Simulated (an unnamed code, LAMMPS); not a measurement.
# Settings and their price: Li+ BF4- in gamma-butyrolactone and acetonitrile and diethyl carbonate at 400 K (102 atoms)

Density of this cell: 1.03 g/cm³. The cell holds 102 atoms: 30 C, 12 O, 50 H, 4 N, 1 B, 4 F and 1 Li. Cell: a = 10.679 Å, b = 10.679 Å, c = 10.679 Å, α = 90.0°, β = 90.0°, γ = 90.0°. 3 gamma-butyrolactone, 4 acetonitrile, 2 diethyl carbonate, 1 Li+, 1 BF4- placed at random, at 1.03 g/cm³; overlaps pushed apart, then 10 ps at 550 K with stiff harmonic cages for PF6 and BF4 with UFF radii; Joung-Cheatham ions (J. Phys. Chem. B 112, 9020 (2008)); MMFF94 bonds, angles, torsions, charges and radii (Halgren, J. Comput. Chem. 17, 490 (1996)) in harmonic and 12-6 forms; charges of ions scaled by 0.8. Snapshot after 30 ps at 400 K and fixed volume.

Geometry: as built.

Reference run: Kohn-Sham DFT, PBE+D4, PAW (set soft_2), plane waves (unnamed code), cutoff 420 eV, Γ point, fixed occupations.

* r.m.s. force component: 1.043 eV/Å
* pressure: 1.088 GPa
* gap (highest filled to lowest empty level): 4.461 eV
* SCF cycles: 11
* time: 7.2 s on 8 threads of Intel Xeon Platinum 8375C at 2.90GHz (Ice Lake), shared host

Variants, in no order:
A. JTH PAW set (1500 eV)
B. functional PBEsol+D4
C. functional HSE06+D4
D. k-mesh 2×2×2

**Question.** Rank the variants by how far their forces lie from the reference's, least first.

D, A, B, C.

| variant | Δ force, r.m.s. (meV/Å) | share of r.m.s. force (%) |
| --- | --- | --- |
| D. k-mesh 2×2×2 | 1.30 | 0.125 |
| A. JTH PAW set (1500 eV) | 24.5 | 2.35 |
| B. functional PBEsol+D4 | 130 | 12.4 |
| C. functional HSE06+D4 | 354 | 33.9 |

[Hosts, paths, dates, database ids (printed as entryN), source tags and the programs' standing remarks are cut or masked in the printed files.]

[The MMFF94 radii named for the starting cell were scaled by 0.96; in molecules described by MMFF94, hydrogen bound to N, O or S took a small fixed 12-6 site in their place.]
